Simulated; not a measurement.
# G0W0 on several functionals: PbO (Massicot), part 2 of 2

One-shot GW is not self-consistent; how far does the start matter for PbO (Massicot)?

G0W0 on several functionals, plane waves, PAW. Known limits of the many-body steps: not at the basis limit; no spin-orbit coupling.

So far. Step 2 (G0W0 on r2SCAN): The gap on the mesh goes from 2.80 eV to 3.18 eV, a correction of +0.37 eV. Between the two edge states, bare exchange in place of the xc potential would open the gap by 6.49 eV, and correlation takes back 6.12 eV.

In doubt: masses and optical values from hybrid runs of this build are listed as unsure (steps 3, 4), which bears on the screening that GW takes from such a start.

### 3. G0W0 on HSE06

The same correction from a different start measures what one shot leaves open.

This step: G0W0 on HSE06, plane waves, PAW; PAW set soft_1.

File input.yaml:

```yaml
crystal:
  lattice:
    - [5.8931, 0.0, 0.0]
    - [0.0, 5.4904, 0.0]
    - [0.0, 0.0, 4.7528]
  atoms:
    - { symbol: Pb, position: [0.2297, 0.9884, 0.25] }
    - { symbol: Pb, position: [0.7703, 0.0116, 0.75] }
    - { symbol: Pb, position: [0.2297, 0.5116, 0.75] }
    - { symbol: Pb, position: [0.7703, 0.4884, 0.25] }
    - { symbol: O, position: [0.8653, 0.0917, 0.25] }
    - { symbol: O, position: [0.1347, 0.9083, 0.75] }
    - { symbol: O, position: [0.8653, 0.4083, 0.75] }
    - { symbol: O, position: [0.1347, 0.5917, 0.25] }
kpoints:
  mp_grid: { grid: [4, 4, 4] }
hamiltonian:
  xc: hse06
  pseudopotentials: { kind: paw, paw: { folder: soft_1 } }
scf:
  occupations: { method: fixed }
gw:
  n_empty_bands: 459
  ecut_chi: 120
  qp_bands: [v2, c2]
  qp_kpoints: band_edges
  screening: { model: contour_deformation }
```

Started as:

```sh
$ dft run input.yaml --threads 2 --pin off --max-ram 92160MiB --backend cuda --events-out ev --progress --plain --runs-dir out --devices 1 --max-vram 13GiB
```

Numbers of over 12 decimals in the logs are rounded to 6 here.

Output:

```text
GPUs: using 1 of 1 available (devices: 1).
[...]
davidson cushion auto → on  (no smearing: the cushion is to keep the highest requested band from converging to the state above it; pin scf.eigensolver.cushion to override)
[...]
GPU FFT provider: cuFFT
GPU libraries: cuBLAS 13.8.2, cuFFT 12.4.0, cuSOLVER 12.3.4
Crystal: 8 atoms, lattice volume = 153.779 Å³
Basis set: ecut = 420 eV, 3003 PW (Γ)
Bands: 48, of which v1, the nominal top of the filled ones, is band 40 counted from 1 (39 counted from 0)
Symmetry: 8 space group operations
[...]
k-points: 27 of 64
[...]
GPU buffer pool allocated for 51200 grid points (all kernels)
[...]
SCF iter   1: F=—  HF=-49904.305925 eV  |F-HF|=—  |Δ(HF+E_count)|=         —  Δρ=4.53e-2  dr2=3.54e0  ethr=1.00e-1  ⟨swp⟩=4.3  Hψ=3969  notcnv=0
[...]
SCF iter   6: F=-49903.675743 eV  HF=-49903.675692 eV  |F-HF|=5.15e-5  |Δ(HF+E_count)|=   9.01e-4  Δρ=3.75e-4  dr2=1.35e-4  ethr=7.74e-6  ⟨swp⟩=3.0  Hψ=2993  notcnv=0
SCF 1 stopped early in 6 iterations: F = -49903.675743 eV  dr2 = 1.35e-4
[...]
GPU FFT provider: cuFFT
GPU libraries: cuBLAS 13.8.2, cuFFT 12.4.0, cuSOLVER 12.3.4
[...]
GPU buffer pool allocated for 51200 grid points (all kernels)
[...]
Free energy (F): -49916.146498 eV
Frozen-core exchange: fock
[...]
Internal energy: -49916.146498 eV  (E = F + TS)
E sigma→0 (E₀):  -49916.146498 eV
Fermi energy:    7.748573 eV
[...]
--- Band table (eV; the first three rows and the last of 27) ---
  k-point 0: bands = [... 36 lower, 6.1416, 6.4328, 7.2931, 7.7486, 12.1041, 12.7108, 13.3423]
  k-point 1: bands = [... 36 lower, 6.4879, 6.8557, 6.9137, 7.7367, 12.2712, 13.1646, 13.1682]
  k-point 2: bands = [... 36 lower, 6.7422, 6.7422, 7.4585, 7.4585, 12.9414, 12.9414, 13.7873]
  k-point 26: bands = [... 36 lower, 7.1810, 7.1810, 7.1810, 7.1810, 11.1780, 11.1780, 11.1780]
  guard bands above this table: 5 of the run's 48 bands. The solve was not asked for them (output.publish_guard_bands: true or output.eigenvalues: true publishes all)
[...]
0    39      7.2931   -22.3522     3.0762   -19.3571  0.7667     7.3740     7.3741  root
     0    40      7.7486   -22.5521     2.7443   -19.9033  0.7731     7.8440     7.8442  root
     0    41     12.1041    -9.4108    -3.2346   -12.8906  0.8117    12.3499    12.3493  root
     0    42     12.7108   -11.3687    -3.2290   -15.0122  0.8061    13.1270    13.1252  root
     1    39      6.9137   -25.6158     4.1989   -21.8150  0.7448     7.3095     7.3118  root
     1    40      7.7367   -22.3612     2.6810   -19.7407  0.7756     7.7972     7.7972  root
     1    41     12.2712    -8.9030    -3.3376   -12.4569  0.8134    12.4881    12.4876  root
     1    42     13.1646   -11.0395    -3.4164   -14.8605  0.8027    13.5712    13.5692  root
[...]
26    39      7.1810   -20.9789     2.6317   -18.3252  0.7773     7.1590     7.1590  root
    26    40      7.1810   -20.9789     2.6317   -18.3252  0.7773     7.1590     7.1590  root
    26    41     11.1780   -10.4683    -2.9610   -13.7325  0.8199    11.4820    11.4812  root
    26    42     11.1780   -10.4683    -2.9610   -13.7325  0.8199    11.4820    11.4812  root
```

The job ended after 3.5 min (1 × NVIDIA H100 80GB HBM3 (shared by 6 runs) with 2 threads of AMD EPYC 7R13 (Zen 3), shared host; peak memory 3.2 GiB; 4.4 min of CPU time).

This step gave:

```
bands summed                                 : 499
RPA ε∞ on this mesh (eigenvalues)            : 4.787, 4.917, 5.131
plane waves in the screening matrix          : 463
q-points in the mesh                         : 64
G0W0 gap on the mesh                         : 3.413 eV
k of the valence top                         : 0, 0, 0
k of the conduction bottom                   : -0.5, -0.5, 0.25
starting gap on the mesh                     : 3.310 eV
Z at the valence top                         : 0.7731
Z at the conduction bottom                   : 0.8271
least direct G0W0 gap on the computed points : 3.821 eV
```

Against the run with 4×4×4 mesh, 459 empty bands, screening to 120 eV, PAW set soft_1 files on r2SCAN, the gap moves by +0.23 eV, while the start moved by +0.51 eV.

### 4. G0W0 on PBE0

This step: G0W0 on PBE0, plane waves, PAW; PAW set soft_1.

input.yaml, as its differences from that of step 3:

```diff
@@ -17,3 +17,3 @@
 hamiltonian:
-  xc: hse06
+  xc: pbe0
   pseudopotentials: { kind: paw, paw: { folder: soft_1 } }
```

Output:

```text
GPUs: using 1 of 1 available (devices: 1).
[...]
GPU FFT provider: cuFFT
GPU libraries: cuBLAS 13.8.2, cuFFT 12.4.0, cuSOLVER 12.3.4
Crystal: 8 atoms, lattice volume = 153.779 Å³
Basis set: ecut = 420 eV, 3003 PW (Γ)
Bands: 48, of which v1, the nominal top of the filled ones, is band 40 counted from 1 (39 counted from 0)
Symmetry: 8 space group operations
[...]
k-points: 27 of 64
[...]
1    41     12.6104    -8.8581    -3.2426   -12.0745  0.8264    12.5842    12.5842  root
     1    42     13.5165   -11.0217    -3.3159   -14.4973  0.8162    13.6764    13.6761  root
[...]
26    39      6.8131   -20.9867     2.5203   -18.6990  0.7920     7.0451     7.0457  root
    26    40      6.8131   -20.9867     2.5203   -18.6990  0.7920     7.0451     7.0457  root
    26    41     11.5001   -10.3982    -2.8965   -13.3559  0.8319    11.5613    11.5612  root
    26    42     11.5001   -10.3982    -2.8965   -13.3559  0.8319    11.5613    11.5612  root
[key lines of the parts left out:]
Free energy (F): -49904.407186 eV
Fermi energy:    7.380570 eV
```

It took 3.9 min on 1 × NVIDIA H100 80GB HBM3 (shared by 6 runs) with 2 threads; peak memory 3.2 GiB; 4.6 min of CPU time.

Numbers from this step:

| Property | Result |
| --- | --- |
| bands summed | 499 |
| RPA ε∞ on this mesh (eigenvalues) | 4.398, 4.529, 4.711 |
| plane waves in the screening matrix | 463 |
| G0W0 gap on the mesh | 3.604 eV |
| k of the valence top | 0, 0, 0 |
| k of the conduction bottom | -0.5, -0.5, 0.25 |
| starting gap on the mesh | 3.993 eV |
| least direct G0W0 gap on the computed points | 4.021 eV |

Against the run with 4×4×4 mesh, 459 empty bands, screening to 120 eV, PAW set soft_1 files on HSE06, the gap moves by +0.19 eV, while the start moved by +0.68 eV.

### 5. The starts together

All on the 4×4×4 mesh with 459 empty bands and screening to 120 eV. Times are wall times on 1 × NVIDIA H100 80GB HBM3 (shared by 6 runs) with 2 threads of AMD EPYC 7R13 (Zen 3), shared host, good to a factor of about two.

```
 start  starting gap (eV)  shift (eV)  G0W0 gap (eV)  RPA ε∞ (harmonic mean)  Z (valence, conduction)     time
r2SCAN               2.80       +0.37           3.18                    5.52               0.75, 0.81     97 s
 HSE06               3.31       +0.10           3.41                    4.94               0.77, 0.83  3.5 min
  PBE0               3.99       −0.39           3.60                    4.54               0.79, 0.84  3.9 min
```

The parts of the quasiparticle energy at the two band edges (eV; QP = start + Σx + Σc − Vxc):

```
   run               edge  start      Σx     Σc     Vxc     Z     QP
r2SCAN        valence top   8.16  -22.88   3.03  -19.74  0.75   8.05
r2SCAN  conduction bottom  10.97   -9.09  -3.09  -12.44  0.81  11.23
 HSE06        valence top   7.75  -22.55   2.74  -19.90  0.77   7.84
 HSE06  conduction bottom  11.06   -8.75  -3.10  -12.04  0.83  11.26
  PBE0        valence top   7.38  -22.55   2.63  -20.27  0.79   7.74
  PBE0  conduction bottom  11.37   -8.71  -3.02  -11.70  0.84  11.34
```

For a hybrid start, Vxc holds its share of exact exchange.

### 6. Results

- G0W0@r2SCAN: 3.18 eV (start 2.80 eV)
- G0W0@HSE06: 3.41 eV (start 3.31 eV)
- G0W0@PBE0: 3.60 eV (start 3.99 eV)
- known limits: not at the basis limit; no spin-orbit coupling

What this shows: The starting gaps span 1.19 eV and the G0W0 gaps 0.43 eV. Between r2SCAN and PBE0, 0.43 eV of the 1.19 eV survives, 36 %. PBE0 screens less than r2SCAN (ε∞ 4.54 against 5.52). Of the 0.43 eV by which its G0W0 gap is higher, the correlation part gives +0.46 eV, and exchange with the one-particle terms, which follow the orbitals, −0.04 eV. On PBE0 the correction is negative: that start lies above its own G0W0 value. The smallest correction, +0.10 eV, is on HSE06, the start nearest to reproducing itself. Bands and cutoff are finite, so the gap is not at the basis limit. The miss can reach some tenths of an eV and take either sign; the mesh is an error of its own. Where an edge is built on 6p states of lead, bismuth or thallium, scalar-relativistic gaps usually stand too wide, by a few tenths to over one eV. The many-body steps are scalar-relativistic: spin-orbit coupling is not in them.

[Paths, hosts, dates, memory and timing lines, banners, echoed tables and standing remarks are left out of the program output.]

[Logs are printed without paths, hosts, clocks, repeated set-up lines and the standing remarks that a program may print on its own settings, such as how far it seeks lower states.]

[Runs of the session that timed out or met a known fault of the program may be left out.]

[Cells called generated may have been cut or substituted from an entry of the Crystallography Open Database or the Materials Project.]

[Hosts, paths, dates, database ids (printed as entryN), source tags and the programs' standing remarks are cut or masked in the printed files.]
